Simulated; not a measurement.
# H_i (bond centre, by O) (0) in a 54-atom cell of MgO (Fm-3m), part 2 of 2

How does the lattice of MgO (Fm-3m) respond to H_i (bond centre, by O) at charge 0, and which states lie at the filling edge? The model is a cell of 54 host atoms with 1 H put in.

Plane-wave PAW DFT, r2SCAN; relaxation and single points of a defect supercell.

So far: The structure; Relaxing the atoms, r2SCAN.

### Step 3. Single point

Level of this step: plane-wave PAW DFT, r2SCAN; single point of a neutral defect supercell on the structure relaxed with r2SCAN; PAW set soft_1.

Defect states can disperse in a cell of this size, so the energy is taken again at a 2×2×2 shifted mesh, on the relaxed structure. This run also reports how far each state near the gap is spread, and the spin density at the nuclei.

The sampling is now a 2×2×2 shifted mesh.

q0_M1.point/input.yaml

```yaml
crystal:
  checkpoint: "../q0_M1.relax.run"
  host: checkpoint
basis:
  ecutwfc: 500
  xc_grid: 2
hamiltonian:
  xc: r2scan
  pseudopotentials: { kind: paw, paw: { folder: soft_1 } }
kpoints:
  mp_grid: { grid: [2, 2, 2], shift: [0.5, 0.5, 0.5] }
magnetization:
  spin_polarized: true
  initial_magnetization: 1
  spin_locking: { lock_magnetization: hard }
scf:
  occupations: { method: fermi_dirac, width: 0.01 }
  max_iter: 80
output:
  forces: true
  eigenvalues: true
  charged_corrections:
    epsilon: 3.24
    static_epsilon: 10.37
    defect_position: [0.416667, 0.583333, 0.583333]
  eigenstates: { localisation: true }
  populations: true
  efg: {}
checkpoint:
  read: "../q0_M1.relax.run"
  write: "../q0_M1.point.run"
  compress: false
  write_wavefunctions: false
  write_every: 100000
```

Run with:

```
dft run input.yaml --threads 4 --pin off --max-ram 7536MiB --backend cpu --events-out ev --progress --plain --runs-dir out
```

Numbers of over 12 decimals in the logs are rounded to 6 here.

What it wrote:

```text
[...]
crystal.checkpoint: the structure is that of <dir>, a `relax` run, at its step 13: its result, under r2scan at a charge of 0 e; 55 atoms read, 0 with a starting moment; crystal.structure_sha256 for this input is
[...]
Crystal: 55 atoms, lattice volume = 502.776 Å³
Basis set: ecut = 500 eV, 12675 PW (Γ), exchange–correlation on 144×144×144 points (8 copies of the dense FFT grid, shifted against one another)
Bands: 272, of which v1, the nominal top of the filled ones, is band 217 counted from 1 (216 counted from 0)
Symmetry: 1 space group operations
[...]
k-points: 4 of 8 (time reversal used)
[...]
Stability of the state it starts from, as read at its close in the collinear treatment: not read, because the mixer in use, unlike msr1, does not test its closes by its own steps (another_mixer); its run was given moments
Starting moments: Σ|m| = 1 μB on 55 of 55 sites; this step starts from the density that it was given
[...]
SCF iter   9: F=-67466.632609 eV  HF=-67466.632609 eV  |F-HF|=1.28e-9  |Δ(HF+E_count)|=   2.04e-9  Δρ=1.13e-6 (↑1.13e-6 ↓1.09e-6)  dr2=1.67e-8  dr2_τ=3.54e-10  dr2_m=8.52e-11  M=1.000 μB ∫|m|=1.158 μB  ethr=1.14e-11  ⟨swp⟩=3.0  Hψ=4272  notcnv=0
SCF 1 converged in 9 iterations: F = -67466.632609 eV  dr2 = 1.67e-8
[...]
this state was not tested for a lower state beside it, because the mixer in use, unlike msr1, does not test its closes by its own steps (another_mixer; see scf.mixing.algorithm and scf.lower_state_search)
SCF converged after 9 iterations
Magnetization: 1.0000 μB (217.0000 up, 216.0000 down)
Absolute magnetization: 1.1541 μB (∫|ρ↑−ρ↓|, with the PAW one-centre terms)
[...]
Per-site moments (μB) at R_I (Å): [(-2.8874805941572355e-5, 0.867041), (-0.000695634, 0.859150), (-2.8340965137317108e-5, 0.867126), [... 52 left out ...]
Free energy (F): -67466.632609 eV
[...]
Internal energy: -67466.632609 eV  (E = F + TS)
E sigma→0 (E₀):  -67466.632609 eV
Fermi energy:    11.130194 (↑ 12.050381, ↓ 9.919492) eV
[...]
--- Forces (eV/Å), atoms counted from 1 ---
  atom   1  Mg    -0.00364367    -0.00289041     0.00383726
  atom   2  O      0.00165592    -0.00008056    -0.00795009
  [... 9 atoms left out ...]
  atom  12  O      0.03828253    -0.03642884    -0.03658315
  [... 3 atoms left out ...]
  atom  16  O     -0.00090907    -0.01135669     0.00086390
  [... 11 atoms left out ...]
  atom  28  O     -0.02795846    -0.02886618     0.03952416
  atom  29  Mg     0.01587051     0.01514956     0.01869317
  [... 3 atoms left out ...]
  atom  33  Mg     0.00016531     0.00053522    -0.00624442
  atom  34  O     -0.00134854    -0.00218752     0.00730095
  atom  35  Mg    -0.01796246     0.02369654    -0.01464818
  [... 11 atoms left out ...]
  atom  47  Mg     0.02349442    -0.01579092    -0.01061858
  [... 3 atoms left out ...]
  atom  51  Mg     0.00918458     0.00587028    -0.00218579
  [... 3 atoms left out ...]
  atom  55  H      0.00306041     0.00087639    -0.01192097
  max |Σ_I F_I| component: 1.42e-2 eV/Å
--- PAW observables at the nuclei: V_zz in 10²¹ V/m², potentials from the cell's mean, atoms counted from 1 ---
  [... 22 lines on atoms farther from the defect left out ...]
  atom  12  O  V_zz =    +0.399276   η = 0.0185   by run symmetry: allowed
            electrostatic potential = -624.387341 V   contact ρ = 2154.274101 e/Å³   contact ρ_s (e/Å³): all electrons +0.963513, valence +1.140596
  [... 6 lines on atoms farther from the defect left out ...]
  atom  16  O  V_zz =    +0.096820   η = 0.2587   by run symmetry: allowed
[...]
atom  28  O  V_zz =    +0.439721   η = 0.0036   by run symmetry: allowed
[...]
atom  29  Mg V_zz =    -0.290544   η = 0.0221   by run symmetry: allowed
[...]
atom  33  Mg V_zz =    -0.352796   η = 0.0799   by run symmetry: allowed
[...]
atom  34  O  V_zz =    +0.092237   η = 0.3035   by run symmetry: allowed
[...]
atom  35  Mg V_zz =    -0.308495   η = 0.0409   by run symmetry: allowed
[...]
atom  47  Mg V_zz =    -0.308916   η = 0.0436   by run symmetry: allowed
[...]
atom  51  Mg V_zz =    -0.347569   η = 0.0793   by run symmetry: allowed
[...]
atom  55  H  V_zz =    -0.018227   η = 0.9481   by run symmetry: allowed
[...]
--- Band table (eV; the first three rows and the last of 8) ---
[...]
[... further k-points left out ...]
--- Löwdin populations: 55 sites ---
  site symbol       q [e]    m [muB]
     0     Mg      8.4355     0.0000
     1      O      7.4239    -0.0005
  [... 9 atoms left out ...]
    11      O      7.3786     0.1042
  [... 3 atoms left out ...]
    15      O      7.4239    -0.0005
  [... 11 atoms left out ...]
    27      O      7.3772     0.1067
    28     Mg      8.4261    -0.0039
  [... 3 atoms left out ...]
    32     Mg      8.4348     0.0002
    33      O      7.4238    -0.0005
    34     Mg      8.4259    -0.0040
  [... 11 atoms left out ...]
    46     Mg      8.4259    -0.0040
  [... 3 atoms left out ...]
    50     Mg      8.4348     0.0002
  [... 3 atoms left out ...]
    54      H      1.2781     0.5781
  spilling = 0.008592 (of n_electrons = 433.000000)
```

Elapsed: 2.5 min, on 4 threads of Arm Neoverse V1, shared host; peak memory 3.9 GiB.

Under r2SCAN at a 2×2×2 shifted mesh the largest force component on this structure is 0.04 eV/Å.

States next to the filling edge at the first k-point, on the run's own zero (eigenstates.tsv). The participation number counts the atoms that a state is spread over, of 55; bands count from 0.

```csv
spin,band,energy (eV),occupation,participation,largest share on,share
down,210,7.204,1.00,22.2,O28,0.11
down,211,7.279,1.00,27.7,O30,0.07
down,212,7.380,1.00,30.0,O54,0.05
down,213,7.381,1.00,29.9,O28,0.05
down,214,7.685,1.00,28.5,O54,0.06
down,215,7.685,1.00,28.5,O28,0.06
down,216,12.147,0.00,4.8,H55,0.41
down,217,14.085,0.00,52.4,H55,0.04
down,218,15.846,0.00,53.2,O4,0.02
down,219,16.498,0.00,50.0,O24,0.03
down,220,16.499,0.00,50.0,O28,0.03
up,211,7.232,1.00,31.7,O4,0.04
up,212,7.346,1.00,29.8,O54,0.05
up,213,7.347,1.00,29.8,O48,0.05
up,214,7.644,1.00,30.1,O26,0.04
up,215,7.645,1.00,30.1,O48,0.04
up,216,9.949,1.00,5.1,H55,0.36
up,217,13.988,0.00,53.6,O4,0.02
up,218,15.820,0.00,53.3,O2,0.02
up,219,16.474,0.00,49.5,O24,0.04
up,220,16.475,0.00,49.5,O28,0.04
up,221,16.530,0.00,51.3,O30,0.03
```

Under r2SCAN at the first k-point of a 2×2×2 shifted mesh, the highest filled state is spin up, spread over 5 of 55 atoms, and the lowest empty one, 2.20 eV above it, is spin down, spread over 5 of 55 atoms.

Löwdin populations of the atoms near the centre, and their excess over far atoms of the same element, which can also hold differences between inequivalent host sites (the log counts sites from 0):

```csv
atom,distance from the centre (Å),electrons,excess
Mg35,1.08,8.426,-0.010
O28,1.11,7.377,-0.048
H55,1.45,1.278,-
Mg29,2.36,8.426,-0.010
Mg47,2.37,8.426,-0.010
O16,2.37,7.424,-0.001
O34,2.37,7.424,-0.001
Mg33,2.38,8.435,-0.001
```

The largest moments in the atoms' spheres: H55 0.45, O30 0.11, O28 0.11, O24 0.11, O12 0.11, O26 0.00 μB.

Contact couplings A = (2/3) μ0 ge μB gN μN ρs / (2S h), for each element's most abundant magnetic isotope:

```csv
atom,isotope,distance from the centre (Å),contact spin density (e/Å³),A (MHz)
H55,1H,1.45,1.87,1236.4
O30,17O,2.42,0.983,-88.3
O28,17O,1.11,0.983,-88.3
O24,17O,3.22,0.964,-86.6
O12,17O,2.41,0.964,-86.6
O26,17O,3.80,0.0415,-3.7
O44,17O,3.80,0.0413,-3.7
O32,17O,3.18,0.0412,-3.7
O36,17O,4.34,0.0407,-3.7
O48,17O,4.81,0.0407,-3.7
```

From the caveats of place-levels on the r2SCAN run of this state at a 2×2×2 shifted mesh, each cut to its opening words:

- charge 0 (1 μB): its alignment with the host at atomic sites is doubtful: the cell is too small to show whether the defect's potential has decayed: take a larger one
- charge 0 (1 μB): flagged: stability check not made

### Step 4. Outcome

| Item | Value |
| --- | --- |
| charge | 0 |
| total moment | 1.00 μB, locked in the input |
| energy gained in the first finished relaxation of this state as set up | 8.17 eV, from the start as set up |
| largest displacement from the places given at the start | 1.46 Å |
| neighbours of H55 | Mg 1.86, Mg 1.86, Mg 1.86, Mg 1.86, O 1.92, O 1.92, O 1.92, O 1.92 Å |
| highest filled state at the first k-point | spin up, spread over 5 of 55 atoms |
| lowest empty state at the first k-point | 2.20 eV above it, spin down, spread over 5 of 55 atoms |
| largest moment in an atom's sphere | 0.45 μB on H55 |
| largest contact hyperfine coupling | 1236 MHz (1H, H55) |

**Reading.** At charge 0 the cell relaxes by 8.17 eV from its start (a figure that depends in part on that start) in its first finished relaxation; after the last one (r2SCAN) atoms stand up to 1.46 Å from the places given at the start; at the first k-point the highest filled state is spread over 5 of 55 atoms and the lowest empty one lies 2.20 eV above it. place-levels (r2SCAN) holds charge 0 at 1 μB, and puts (+1/0) at 4.52 eV (no change of the lowest state) and (0/−1) at 3.72 eV (no change of the lowest state) above the valence top, with a gap of 5.68 eV. The energy fell by 8.166 eV from the randomly displaced start; against the sites as typed, H55 ends farthest off, by 1.46 Å. H55 ends 1.45 Å from where it was put, so the defect's name tells the start alone. What this leaves open: the images are only 8.9 Å apart; r2SCAN makes the gap too small and tends to spread out bound carriers.

[Logs are printed without paths, hosts, clocks, repeated set-up lines and the standing remarks that a program may print on its own settings, such as how far it seeks lower states.]

[Hosts, paths, dates, database ids (printed as entryN), source tags and the programs' standing remarks are cut or masked in the printed files.]

[A defect's name tells the site on which it was built; relaxed atoms can leave that site.]

[For some hosts the program warned that the k-mesh of the response run may be too coarse for force constants and the static dielectric constant; such warnings are not shown here.]
